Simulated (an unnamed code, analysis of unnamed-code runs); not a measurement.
# Migration in BaSnF6 (R-3): V_F hop (2.7 Å), charge +1, part 2 of 4

Wanted: path and barrier of a jump of F in BaSnF6 (R-3) at charge +1. The case: V_F hop (2.7 Å), in a cell of 64 host atoms with 1 F taken out.

unnamed code; plane-wave PAW DFT, PBEsol; nudged elastic band between two relaxed defect structures at fixed charge in a uniform background.

So far: The structure; Relaxation of the start point, charge +1.

## 3. Relaxation of the end point, charge +1

Level of this step: plane-wave PAW DFT, PBEsol; relaxation of all atoms of a defect supercell at fixed charge in a uniform background (unnamed code).

The end point is relaxed in the same cell and settings, so that the two energies compare. Atoms more than 3.2 Å from the middle of the hop start where the first relaxation left them, the nearer ones on or close to their ideal places, with small random displacements.

File qp1.end/input.yaml:

```yaml
crystal:
  lattice:
    - [7.42103056, 4.28453396, 4.90544126]
    - [-7.42103056, 4.28453396, 4.90544126]
    - [0.0, -8.56906801, 4.90544117]
  atoms:
    - { symbol: Ba, position: [0.00762458, 0.00750417, -0.0030762] }
    - { symbol: Sn, position: [0.25482192, 0.25279629, 0.25228193] }
[... 4 atom lines left out ...]
    - { symbol: F, position: [0.37922061, 0.41777219, 0.22064197] }
[... 30 atom lines left out ...]
    - { symbol: F, position: [0.70418751, 0.38803265, 0.39636355] }
    - { symbol: F, position: [0.87068991, 0.41489073, 0.21572511] }
    - { symbol: F, position: [0.58362249, 0.28600391, 0.12269515] }
[... 5 atom lines left out ...]
    - { symbol: F, position: [0.71689876, 0.37099815, 0.91141984] }
[... 2 atom lines left out ...]
    - { symbol: Ba, position: [0.5, 0.5, 0.0] }
    - { symbol: Sn, position: [0.75, 0.75, 0.25] }
    - { symbol: F, position: [0.635119, 0.58194, 0.284689] }
    - { symbol: F, position: [0.91489073, 0.71572511, 0.37068991] }
    - { symbol: F, position: [0.71220958, 0.86236398, 0.40849368] }
    - { symbol: F, position: [0.87763998, 0.93257716, 0.21080138] }
    - { symbol: F, position: [0.58510927, 0.78427489, 0.12931009] }
[... 7 atom lines left out ...]
    - { symbol: F, position: [0.5852363, 0.78805335, 0.63436189] }
total_charge: 1
basis:
  ecutwfc: 420
  xc_grid: 2
hamiltonian:
  xc: pbesol
kpoints:
  mp_grid: { grid: [1, 1, 1], shift: [0.25, 0.25, 0.25] }
scf:
  occupations: { method: fixed }
  max_iter: 150
output:
  forces: true
relax:
  f_tol: 0.02
  max_steps: 70
  random_displacement: { amplitude: 0.01, seed: 8668 }
```

Started as:

```bash
dft run input.yaml --threads 8 --pin off --max-ram 26378MiB --backend cpu --events-out ev --progress --plain --runs-dir out
```

Numbers of over 12 decimals in the logs are rounded to 6 here.

The program printed:

```text
[...]
Crystal: 63 atoms, lattice volume = 935.830 Å³
Basis set: ecut = 420 eV, 18341 PW (Γ), exchange–correlation on 144×144×144 points (8 copies of the dense FFT grid, shifted against one another)
Bands: 323, of which v1, the nominal top of the filled ones, is band 260 counted from 1 (259 counted from 0)
Symmetry: 1 space group operations
k-points: 1
[...]
SCF iter   1: F=—  HF=-132188.043151 eV  |F-HF|=—  |Δ(HF+E_count)|=         —  Δρ=1.04e-2  dr2=1.17e0  ethr=1.77e-3  ⟨swp⟩=4.0  Hψ=1178  notcnv=0  defer=57
[...]
SCF iter   8: F=-132187.639324 eV  HF=-132187.639310 eV  |F-HF|=1.35e-5  |Δ(HF+E_count)|=   4.07e-5  Δρ=2.27e-5  dr2=6.43e-6  ethr=1.92e-9  ⟨swp⟩=4.0  Hψ=1331  notcnv=0
SCF 1 converged in 8 iterations: F = -132187.639324 eV  dr2 = 6.43e-6
[...]
atom  55  F     -0.00593382     0.00362422     0.00185065
  [... 8 atoms left out ...]
  max |Σ_I F_I| component: 1.26e-4 eV/Å
--- Relaxed structure (6 steps of the walk, 6 accepted, 0 SCFs on fresh bases) ---
  F+E_penalty+E_count = -132188.97797954 eV   max|allowed force component| = 5.933e-3 eV/Å
  atoms:
    - { symbol: Ba, position: [-0.000473, 0.000151, -0.000919] }
    - { symbol: Sn, position: [0.249445, 0.247578, 0.251769] }
    [... 35 atoms left out ...]
    - { symbol: F, position: [0.713234, 0.372806, 0.410217] }
    - { symbol: F, position: [0.864122, 0.420207, 0.205628] }
    - { symbol: F, position: [0.581928, 0.280165, 0.124790] }
    [... 5 atoms left out ...]
    - { symbol: F, position: [0.720216, 0.380241, 0.918117] }
    [... 2 atoms left out ...]
    - { symbol: Ba, position: [0.487145, 0.490700, -0.006120] }
    - { symbol: Sn, position: [0.738817, 0.762244, 0.270428] }
    - { symbol: F, position: [0.644067, 0.575548, 0.261307] }
    - { symbol: F, position: [0.907986, 0.713171, 0.363395] }
    - { symbol: F, position: [0.710200, 0.878545, 0.433040] }
    [... 1 atom left out ...]
    - { symbol: F, position: [0.600901, 0.765398, 0.112015] }
    [... 8 atoms left out ...]
[key lines of the parts left out:]
SCF converged after 7 iterations
Free energy (F): -132188.977980 eV
Fermi energy:    3.272188 eV
```

Run time: 49 s. Hardware: 8 threads of Arm Neoverse V1, shared host; peak memory 1.8 GiB.

The steps of the relaxation:

| step | energy less that of the first step (eV) | largest force component (eV/Å) |
| --- | --- | --- |
| 1 | 0.0000 | 2.0980 |
| 2 | -1.0059 | 0.6727 |
| 3 | -1.2904 | 0.3640 |
| 4 | -1.3286 | 0.1084 |
| 5 | -1.3379 | 0.0335 |
| 6 | -1.3387 | 0.0059 |

The atoms that moved most (Å, from the sites as typed, ahead of the random displacement):

| atom | dx | dy | dz | length |
| --- | --- | --- | --- | --- |
| F55 | 0.258 | 0.135 | -0.099 | 0.307 |
| F53 | -0.135 | -0.149 | 0.191 | 0.277 |
| F54 | 0.061 | -0.205 | -0.170 | 0.273 |
| Sn50 | -0.174 | -0.170 | 0.107 | 0.265 |
| F51 | 0.114 | 0.212 | -0.101 | 0.261 |
| F38 | 0.180 | -0.145 | 0.039 | 0.235 |
| F61 | -0.096 | 0.192 | 0.023 | 0.216 |
| F60 | -0.050 | -0.148 | -0.037 | 0.160 |

Neighbours of F51 at the end:

| atom | distance (Å) |
| --- | --- |
| Sn50 | 1.941 |
| F55 | 2.575 |
| F38 | 2.737 |
| F52 | 2.774 |
| Ba49 | 2.846 |
| F21 | 2.876 |
| F39 | 2.886 |
| F7 | 2.906 |

Numbers from this step:

| Quantity | Value |
| --- | --- |
| free energy | -132188.9780 eV |
| r.m.s. move of the farther half of the atoms | 0.05828 Å |
| largest move from the ideal geometry of this structure, a common shift of the far atoms taken out | 0.3178 Å |

The relaxation gained 1.339 eV and ended with a largest force component of 0.0059 eV/Å. The end lies within 1 meV of the start.

(Part 2 of 4 ends here.)

[Logs are printed without paths, hosts, clocks, repeated set-up lines and the standing remarks that a program may print on its own settings, such as how far it seeks lower states.]

[Hosts, paths, dates, database ids (printed as entryN), source tags and the programs' standing remarks are cut or masked in the printed files.]
